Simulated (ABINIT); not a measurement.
# Beyond one shot: BP (P6_3mc), part 2 of 3

Wanted: G0W0 and self-consistent gaps of BP (P6_3mc), with the cost of the cycles.

ABINIT 10.8.3; LDA and many-body steps on it, plane waves. Known limits of the many-body steps: not at the basis limit; coarse k mesh.

So far. Step 4 (G0W0): The gap on the mesh goes from 0.92 eV to 1.58 eV, a correction of +0.66 eV. Step 5 (QSGW, cycle 1): Against G0W0 in ABINIT (3×3×2 mesh, 34 bands, screening to 87.1 eV, Godby-Needs plasmon pole), the gap moves by +0.162 eV.

## Step 6: Screening, 3×3×2 mesh, 34 bands, screening to 87.1 eV

This step: RPA screening on LDA, plane waves, norm-conserving pseudopotentials.

The input, run.abi:

```
acell 3*1.0 Angstrom
rprim 
  3.188315636131 0.000000000018 0.000000000000
  -1.594157818081 2.761162336164 0.000000000000
  0.000000000000 0.000000000000 5.290073530000
ntypat 2
znucl 5 15
natom 4
typat 1 1 2 2
xred 
  0.666666666667 0.333333333333 0.500407340000
  0.333333333333 0.666666666667 0.000407340000
  0.666666666667 0.333333333333 0.874592660000
  0.333333333333 0.666666666667 0.374592660000
pp_dirpath "pseudos"
pseudos "B.upf, P.upf"
ecut 34
ngkpt 3 3 2
nshiftk 1
shiftk 0 0 0
kptopt 1
chksymbreak 0
istwfk *1
occopt 1
irdwfk 1
optdriver 3
nband 34
ecuteps 3.2
inclvkb 2
awtr 1
symchi 1
gwcalctyp 28
mbpt_sciss 1.153 eV
nqptdm 1
qptdm 
  0 0 0
indata_prefix "in"
outdata_prefix "out"
tmpdata_prefix "tmp"
```

Started as:

```console
OMP_NUM_THREADS=1 mpirun -n 4 abinit run.abi > log
```

Output:

```text
.Version 10.8.3 of ABINIT. v10.8.2 released Aug 2026.

 Symmetries : space group P6_3 m c (#186); Bravais hP (primitive hexag.)
[... echo of the input left out ...]
== DATASET  1 ==================================================================
-   mpi_nproc: 4, omp_nthreads: 1 (-1 if OMP is not activated)

--- !DatasetInfo
iteration_state: {dtset: 1, }
dimensions: {natom: 4, nkpt: 6, mband: 34, nsppol: 1, nspinor: 1, nspden: 1, mpw: 2994, }
cutoff_energies: {ecut:  34.0, pawecutdg:  -1.0, }
electrons: {nelect:   1.60000000E+01, charge:   0.00000000E+00, occopt:   1.00000000E+00, tsmear:   1.00000000E-02, }

 SCREENING: Calculation of the susceptibility and dielectric matrices

 Based on a program developped by R.W. Godby, V. Olevano, G. Onida, and L. Reining.
 Incorporated in ABINIT by V. Olevano, G.-M. Rignanese, and M. Torrent.
.Using double precision arithmetic ; gwpc =  8

[... cell and pseudopotentials left out ...]
--------------------------------------------------------------------------------

 ==== K-mesh for the wavefunctions ====
 Number of points in the irreducible wedge :     6
[... list of points left out ...]
 Together with 12 symmetry operations and time-reversal symmetry
 yields    18 points in the full Brillouin Zone.

 ==== Q-mesh for the screening function ====
 Number of points in the irreducible wedge :     6
[... list of points left out ...]
 Together with 12 symmetry operations and time-reversal symmetry
 yields    18 points in the full Brillouin Zone.

 setmesh: FFT mesh size selected  =    18x   18x   36
          total number of points  =        11664

 vcoul_init : cutoff-mode = AUXILIARY_FUNCTION
 q-points for optical limit:   1
     1)      0.000010    0.000020    0.000030

 Dielectric matrix will be calculated only for some
 selected q points provided by the user through the input variables
 nqptdm and qptdm

- screening: taking advantage of time-reversal symmetry
- Maximum band index for partially occupied states nbvw = 8
- Remaining bands to be divided among processors   nbcw = 26
- Number of bands treated by each node ~6

 rdqps: reading QP wavefunctions of the previous step
        looking for file in_QPS
 file not found, 1st iteration initialized with KS eigenelements

 screening : performing a first self-consistency
 update of the energies in W by a scissor operator
 applying a scissor operator of [eV] :   1.153

 Number of electrons calculated from density =   16.0000; Expected =   16.0000
 average of density, n =  0.050911
 r_s =    1.6738
 omega_plasma =   21.7651 [eV]

 calculating chi0 at frequencies [eV] :
  1    0.000000E+00    0.000000E+00
  2    0.000000E+00    2.176506E+01

--------------------------------------------------------------------------------
  q-point number  1        q = ( 0.000000, 0.000000, 0.000000) [r.l.u.]
--------------------------------------------------------------------------------
[... chi0 elements left out ...]
 For q-point:  0.000010 0.000020 0.000030
  dielectric constant =  11.0027
  dielectric constant without local fields =  11.9709

  Average fulfillment of the sum rule on Im[epsilon] for q-point    1 :     56.81  [%]
[... wings left out ...]
== END DATASET(S) ==============================================================
================================================================================

 -outvars: echo values of variables after computation  --------
           etotal      0.0000000000E+00
            nband          34
             nkpt           6
          spgroup         186
 [... the other variables as echoed above ...]

 Calculation completed.
```

The job ended after 2.3 s (4 MPI ranks of Arm Neoverse V2, shared host; peak memory 0.1 GiB; 9 s of CPU time).

This step gave:

* ε∞ with local fields, on this mesh, along the program's q direction: 11.00
* the same without local fields: 11.97
* plasma frequency: 21.77 eV
* plane waves in the screening matrix: 99

This screening uses the functional's bands under a rigid shift, the mean opening of the cycle before.

## Step 7: Screening, 3×3×2 mesh, 34 bands, screening to 87.1 eV

This step: RPA screening on LDA from quasiparticle energies and orbitals, plane waves, norm-conserving pseudopotentials.

run.abi, as its differences from that of step 6:

```diff
@@ -31,7 +31,11 @@
 symchi 1
+irdqps 1
 gwcalctyp 28
-mbpt_sciss 1.153 eV
-nqptdm 1
+nqptdm 5
 qptdm 
-  0 0 0
+  0.3333333333 0.0000000000 0.0000000000
+  0.3333333333 0.3333333333 0.0000000000
+  0.0000000000 0.0000000000 0.5000000000
+  0.3333333333 0.0000000000 0.5000000000
+  0.3333333333 0.3333333333 0.5000000000
 indata_prefix "in"
```

The input, mrgscr.stdin:

```
2
merged
q0_SCR
out_SCR
1
```

Started as:

```console
OMP_NUM_THREADS=1 mpirun -n 4 abinit run.abi > log; mrgscr < mrgscr.stdin
```

Output:

```text
.Version 10.8.3 of ABINIT. v10.8.2 released Aug 2026.

 Symmetries : space group P6_3 m c (#186); Bravais hP (primitive hexag.)
[... echo of the input left out ...]
== DATASET  1 ==================================================================
-   mpi_nproc: 4, omp_nthreads: 1 (-1 if OMP is not activated)

--- !DatasetInfo
iteration_state: {dtset: 1, }
dimensions: {natom: 4, nkpt: 6, mband: 34, nsppol: 1, nspinor: 1, nspden: 1, mpw: 2994, }
cutoff_energies: {ecut:  34.0, pawecutdg:  -1.0, }
[...]
q-point number  1        q = ( 0.333333, 0.000000, 0.000000) [r.l.u.]
--------------------------------------------------------------------------------
[... chi0 elements left out ...]
  Average fulfillment of the sum rule on Im[epsilon] for q-point    2 :     67.80  [%]

--------------------------------------------------------------------------------
  q-point number  2        q = ( 0.333333, 0.333333, 0.000000) [r.l.u.]
--------------------------------------------------------------------------------
[... chi0 elements left out ...]
  Average fulfillment of the sum rule on Im[epsilon] for q-point    3 :     61.47  [%]

 [... 3 further q-points ...]
```

The job ended after 2.3 s (4 MPI ranks; peak memory 0.08 GiB; 8.7 s of CPU time).

This step gave:

* plasma frequency: 21.77 eV
* plane waves in the screening matrix: 99

This screening reads the quasiparticle levels of the cycle before.

## Step 8: QSGW, cycle 2

The corrected levels of the last cycle go back in.

This step: QSGW on LDA, plane waves, norm-conserving pseudopotentials.

run.abi, as its differences from that of step 7:

```diff
@@ -25,12 +25,10 @@
 irdwfk 1
-optdriver 3
+optdriver 4
 nband 34
-ecuteps 3.2
-inclvkb 2
-awtr 1
-symchi 1
-irdqps 1
 gwcalctyp 28
-nqptdm 5
-qptdm 
+ecutsigx 34
+symsigma 0
+nkptgw 6
+kptgw 
+  0.0000000000 0.0000000000 0.0000000000
   0.3333333333 0.0000000000 0.0000000000
@@ -40,2 +38,14 @@
   0.3333333333 0.3333333333 0.5000000000
+bdgw 
+  1 14
+  1 14
+  1 14
+  1 14
+  1 14
+  1 14
+ecuteps 3.2
+irdscr 1
+ppmodel 1
+irdqps 1
+rhoqpmix 0.3
 indata_prefix "in"
```

Started as:

```console
OMP_NUM_THREADS=1 mpirun -n 4 abinit run.abi > log
```

Output:

```text
.Version 10.8.3 of ABINIT. v10.8.2 released Aug 2026.

 Symmetries : space group P6_3 m c (#186); Bravais hP (primitive hexag.)
[... echo of the input left out ...]
== DATASET  1 ==================================================================
-   mpi_nproc: 4, omp_nthreads: 1 (-1 if OMP is not activated)

--- !DatasetInfo
iteration_state: {dtset: 1, }
dimensions: {natom: 4, nkpt: 6, mband: 34, nsppol: 1, nspinor: 1, nspden: 1, mpw: 2994, }
cutoff_energies: {ecut:  34.0, pawecutdg:  -1.0, }
[...]
.  kptgw no:  4; Maximum DeltaE = (  -0.573  -0.001) for band index:  2
.  kptgw no:  5; Maximum DeltaE = (  -0.391  -0.003) for band index:  2
.  kptgw no:  6; Maximum DeltaE = (  -0.282  -0.002) for band index:  2

== END DATASET(S) ==============================================================
================================================================================

 -outvars: echo values of variables after computation  --------
           etotal      0.0000000000E+00
            nband          34
             nkpt           6
          spgroup         186
 [... the other variables as echoed above ...]

 Calculation completed.
```

It took 6.9 s on 4 MPI ranks; peak memory 0.57 GiB; 27 s of CPU time.

Numbers from this step:

| Property | Result |
| --- | --- |
| quasiparticle gap on the mesh | 1.841 eV |
| gap of the density functional on the mesh | 0.9249 eV |
| k of the valence top | 0, 0, 0 |
| k of the conduction bottom | 0.3333, 0.3333, 0 |
| least direct quasiparticle gap on the computed points | 3.859 eV |

Against the cycle before, the gap moves by +0.095 eV.

## Step 9: Screening, 3×3×2 mesh, 34 bands, screening to 87.1 eV

This step: RPA screening on LDA, plane waves, norm-conserving pseudopotentials.

The input, run.abi:

```
acell 3*1.0 Angstrom
rprim 
  3.188315636131 0.000000000018 0.000000000000
  -1.594157818081 2.761162336164 0.000000000000
  0.000000000000 0.000000000000 5.290073530000
ntypat 2
znucl 5 15
natom 4
typat 1 1 2 2
xred 
  0.666666666667 0.333333333333 0.500407340000
  0.333333333333 0.666666666667 0.000407340000
  0.666666666667 0.333333333333 0.874592660000
  0.333333333333 0.666666666667 0.374592660000
pp_dirpath "pseudos"
pseudos "B.upf, P.upf"
ecut 34
ngkpt 3 3 2
nshiftk 1
shiftk 0 0 0
kptopt 1
chksymbreak 0
istwfk *1
occopt 1
irdwfk 1
optdriver 3
nband 34
ecuteps 3.2
inclvkb 2
awtr 1
symchi 1
gwcalctyp 28
mbpt_sciss 1.213 eV
nqptdm 1
qptdm 
  0 0 0
indata_prefix "in"
outdata_prefix "out"
tmpdata_prefix "tmp"
```

Output:

```text
.Version 10.8.3 of ABINIT. v10.8.2 released Aug 2026.

 Symmetries : space group P6_3 m c (#186); Bravais hP (primitive hexag.)
[... echo of the input left out ...]
== DATASET  1 ==================================================================
-   mpi_nproc: 4, omp_nthreads: 1 (-1 if OMP is not activated)

--- !DatasetInfo
iteration_state: {dtset: 1, }
dimensions: {natom: 4, nkpt: 6, mband: 34, nsppol: 1, nspinor: 1, nspden: 1, mpw: 2994, }
cutoff_energies: {ecut:  34.0, pawecutdg:  -1.0, }
[...]
[... chi0 elements left out ...]
 For q-point:  0.000010 0.000020 0.000030
  dielectric constant =  10.9194
  dielectric constant without local fields =  11.8736

  Average fulfillment of the sum rule on Im[epsilon] for q-point    1 :     57.02  [%]
[... wings left out ...]
== END DATASET(S) ==============================================================
================================================================================

 -outvars: echo values of variables after computation  --------
           etotal      0.0000000000E+00
            nband          34
             nkpt           6
          spgroup         186
 [... the other variables as echoed above ...]

 Calculation completed.
```

Wall time 2.4 s (4 MPI ranks); peak memory 0.1 GiB.

This step gave:

```
ε∞ with local fields, on this mesh, along the program's q direction : 10.92
the same without local fields                                       : 11.87
plasma frequency                                                    : 21.77 eV
plane waves in the screening matrix                                 : 99
```

This screening uses the functional's bands under a rigid shift, the mean opening of the cycle before.

## Step 10: Screening, 3×3×2 mesh, 34 bands, screening to 87.1 eV

This step: RPA screening on LDA from quasiparticle energies and orbitals, plane waves, norm-conserving pseudopotentials.

run.abi, as its differences from that of step 9:

```diff
@@ -31,7 +31,11 @@
 symchi 1
+irdqps 1
 gwcalctyp 28
-mbpt_sciss 1.213 eV
-nqptdm 1
+nqptdm 5
 qptdm 
-  0 0 0
+  0.3333333333 0.0000000000 0.0000000000
+  0.3333333333 0.3333333333 0.0000000000
+  0.0000000000 0.0000000000 0.5000000000
+  0.3333333333 0.0000000000 0.5000000000
+  0.3333333333 0.3333333333 0.5000000000
 indata_prefix "in"
```

mrgscr.stdin is that of step 7.

Started as:

```console
OMP_NUM_THREADS=1 mpirun -n 4 abinit run.abi > log; mrgscr < mrgscr.stdin
```

Output:

```text
.Version 10.8.3 of ABINIT. v10.8.2 released Aug 2026.

 Symmetries : space group P6_3 m c (#186); Bravais hP (primitive hexag.)
[... echo of the input left out ...]
== DATASET  1 ==================================================================
-   mpi_nproc: 4, omp_nthreads: 1 (-1 if OMP is not activated)

--- !DatasetInfo
iteration_state: {dtset: 1, }
dimensions: {natom: 4, nkpt: 6, mband: 34, nsppol: 1, nspinor: 1, nspden: 1, mpw: 2994, }
cutoff_energies: {ecut:  34.0, pawecutdg:  -1.0, }
[...]
q-point number  1        q = ( 0.333333, 0.000000, 0.000000) [r.l.u.]
--------------------------------------------------------------------------------
[... chi0 elements left out ...]
  Average fulfillment of the sum rule on Im[epsilon] for q-point    2 :     68.17  [%]

--------------------------------------------------------------------------------
  q-point number  2        q = ( 0.333333, 0.333333, 0.000000) [r.l.u.]
--------------------------------------------------------------------------------
[... chi0 elements left out ...]
  Average fulfillment of the sum rule on Im[epsilon] for q-point    3 :     61.83  [%]

 [... 3 further q-points ...]
```

The job ended after 2.3 s (4 MPI ranks; peak memory 0.08 GiB).

Numbers from this step:

* plasma frequency: 21.77 eV
* plane waves in the screening matrix: 99

This screening reads the quasiparticle levels of the cycle before.

## Step 11: QSGW, cycle 3

This step: QSGW on LDA, plane waves, norm-conserving pseudopotentials.

run.abi, as its differences from that of step 10:

```diff
@@ -25,12 +25,10 @@
 irdwfk 1
-optdriver 3
+optdriver 4
 nband 34
-ecuteps 3.2
-inclvkb 2
-awtr 1
-symchi 1
-irdqps 1
 gwcalctyp 28
-nqptdm 5
-qptdm 
+ecutsigx 34
+symsigma 0
+nkptgw 6
+kptgw 
+  0.0000000000 0.0000000000 0.0000000000
   0.3333333333 0.0000000000 0.0000000000
@@ -40,2 +38,14 @@
   0.3333333333 0.3333333333 0.5000000000
+bdgw 
+  1 14
+  1 14
+  1 14
+  1 14
+  1 14
+  1 14
+ecuteps 3.2
+irdscr 1
+ppmodel 1
+irdqps 1
+rhoqpmix 0.3
 indata_prefix "in"
```

Started as:

```console
OMP_NUM_THREADS=1 mpirun -n 4 abinit run.abi > log
```

Output:

```text
.Version 10.8.3 of ABINIT. v10.8.2 released Aug 2026.

 Symmetries : space group P6_3 m c (#186); Bravais hP (primitive hexag.)
[... echo of the input left out ...]
== DATASET  1 ==================================================================
-   mpi_nproc: 4, omp_nthreads: 1 (-1 if OMP is not activated)

--- !DatasetInfo
iteration_state: {dtset: 1, }
dimensions: {natom: 4, nkpt: 6, mband: 34, nsppol: 1, nspinor: 1, nspden: 1, mpw: 2994, }
cutoff_energies: {ecut:  34.0, pawecutdg:  -1.0, }
[...]
.  kptgw no:  4; Maximum DeltaE = (   0.168   0.012) for band index:  1
.  kptgw no:  5; Maximum DeltaE = (   0.085   0.003) for band index:  1
.  kptgw no:  6; Maximum DeltaE = (   0.043  -0.001) for band index:  1

== END DATASET(S) ==============================================================
================================================================================

 -outvars: echo values of variables after computation  --------
           etotal      0.0000000000E+00
            nband          34
             nkpt           6
          spgroup         186
 [... the other variables as echoed above ...]

 Calculation completed.
```

Run time: 6.8 s. Hardware: 4 MPI ranks; peak memory 0.57 GiB; 27 s of CPU time.

Numbers from this step:

| Property | Result |
| --- | --- |
| quasiparticle gap on the mesh | 1.853 eV |
| gap of the density functional on the mesh | 0.9249 eV |
| k of the valence top | 0, 0, 0 |
| k of the conduction bottom | 0.3333, 0.3333, 0 |
| least direct quasiparticle gap on the computed points | 3.877 eV |

Against the cycle before, the gap moves by +0.012 eV.

## Step 12: Screening, 3×3×2 mesh, 34 bands, screening to 87.1 eV

This step: RPA screening on LDA, plane waves, norm-conserving pseudopotentials.

The input, run.abi:

```
acell 3*1.0 Angstrom
rprim 
  3.188315636131 0.000000000018 0.000000000000
  -1.594157818081 2.761162336164 0.000000000000
  0.000000000000 0.000000000000 5.290073530000
ntypat 2
znucl 5 15
natom 4
typat 1 1 2 2
xred 
  0.666666666667 0.333333333333 0.500407340000
  0.333333333333 0.666666666667 0.000407340000
  0.666666666667 0.333333333333 0.874592660000
  0.333333333333 0.666666666667 0.374592660000
pp_dirpath "pseudos"
pseudos "B.upf, P.upf"
ecut 34
ngkpt 3 3 2
nshiftk 1
shiftk 0 0 0
kptopt 1
chksymbreak 0
istwfk *1
occopt 1
irdwfk 1
optdriver 3
nband 34
ecuteps 3.2
inclvkb 2
awtr 1
symchi 1
gwcalctyp 28
mbpt_sciss 1.230 eV
nqptdm 1
qptdm 
  0 0 0
indata_prefix "in"
outdata_prefix "out"
tmpdata_prefix "tmp"
```

Output:

```text
.Version 10.8.3 of ABINIT. v10.8.2 released Aug 2026.

 Symmetries : space group P6_3 m c (#186); Bravais hP (primitive hexag.)
[... echo of the input left out ...]
== DATASET  1 ==================================================================
-   mpi_nproc: 4, omp_nthreads: 1 (-1 if OMP is not activated)

--- !DatasetInfo
iteration_state: {dtset: 1, }
dimensions: {natom: 4, nkpt: 6, mband: 34, nsppol: 1, nspinor: 1, nspden: 1, mpw: 2994, }
cutoff_energies: {ecut:  34.0, pawecutdg:  -1.0, }
[...]
[... chi0 elements left out ...]
 For q-point:  0.000010 0.000020 0.000030
  dielectric constant =  10.8961
  dielectric constant without local fields =  11.8463

  Average fulfillment of the sum rule on Im[epsilon] for q-point    1 :     57.08  [%]
[... wings left out ...]
== END DATASET(S) ==============================================================
================================================================================

 -outvars: echo values of variables after computation  --------
           etotal      0.0000000000E+00
            nband          34
             nkpt           6
          spgroup         186
 [... the other variables as echoed above ...]

 Calculation completed.
```

It took 2.4 s on 4 MPI ranks; peak memory 0.1 GiB.

This step gave:

| Item | Value |
| --- | --- |
| ε∞ with local fields, on this mesh, along the program's q direction | 10.90 |
| the same without local fields | 11.85 |
| plasma frequency | 21.77 eV |
| plane waves in the screening matrix | 99 |

This screening uses the functional's bands under a rigid shift, the mean opening of the cycle before.

## Step 13: Screening, 3×3×2 mesh, 34 bands, screening to 87.1 eV

This step: RPA screening on LDA from quasiparticle energies and orbitals, plane waves, norm-conserving pseudopotentials.

run.abi, as its differences from that of step 12:

```diff
@@ -31,7 +31,11 @@
 symchi 1
+irdqps 1
 gwcalctyp 28
-mbpt_sciss 1.230 eV
-nqptdm 1
+nqptdm 5
 qptdm 
-  0 0 0
+  0.3333333333 0.0000000000 0.0000000000
+  0.3333333333 0.3333333333 0.0000000000
+  0.0000000000 0.0000000000 0.5000000000
+  0.3333333333 0.0000000000 0.5000000000
+  0.3333333333 0.3333333333 0.5000000000
 indata_prefix "in"
```

mrgscr.stdin is that of step 10.

Started as:

```console
OMP_NUM_THREADS=1 mpirun -n 4 abinit run.abi > log; mrgscr < mrgscr.stdin
```

Output:

```text
.Version 10.8.3 of ABINIT. v10.8.2 released Aug 2026.

 Symmetries : space group P6_3 m c (#186); Bravais hP (primitive hexag.)
[... echo of the input left out ...]
== DATASET  1 ==================================================================
-   mpi_nproc: 4, omp_nthreads: 1 (-1 if OMP is not activated)

--- !DatasetInfo
iteration_state: {dtset: 1, }
dimensions: {natom: 4, nkpt: 6, mband: 34, nsppol: 1, nspinor: 1, nspden: 1, mpw: 2994, }
cutoff_energies: {ecut:  34.0, pawecutdg:  -1.0, }
[...]
q-point number  1        q = ( 0.333333, 0.000000, 0.000000) [r.l.u.]
--------------------------------------------------------------------------------
[... chi0 elements left out ...]
  Average fulfillment of the sum rule on Im[epsilon] for q-point    2 :     68.21  [%]

--------------------------------------------------------------------------------
  q-point number  2        q = ( 0.333333, 0.333333, 0.000000) [r.l.u.]
--------------------------------------------------------------------------------
[... chi0 elements left out ...]
  Average fulfillment of the sum rule on Im[epsilon] for q-point    3 :     61.84  [%]

 [... 3 further q-points ...]
```

The job ended after 2.3 s (4 MPI ranks; peak memory 0.08 GiB; 8.8 s of CPU time).

This step gave:

| Item | Value |
| --- | --- |
| plasma frequency | 21.77 eV |
| plane waves in the screening matrix | 99 |

This screening reads the quasiparticle levels of the cycle before.

[end of part 2 of 3]

[Paths, hosts, dates, memory and timing lines, banners, echoed tables and standing remarks are left out of the program output.]

[Logs are printed without paths, hosts, clocks, repeated set-up lines and the standing remarks that a program may print on its own settings, such as how far it seeks lower states.]

[Runs of the session that timed out or met a known fault of the program may be left out.]

[Hosts, paths, dates, database ids (printed as entryN), source tags and the programs' standing remarks are cut or masked in the printed files.]

[G0W0 gaps are taken among the corrected bands and points alone; a level outside them can change the order at an edge.]

[Where the unnamed code stands beside ABINIT at settings called matched, ABINIT's density can come from a denser mesh and the files from another edition; pairs whose starting gaps differed by over 0.03 eV were left out, so agreement reads better than it is.]
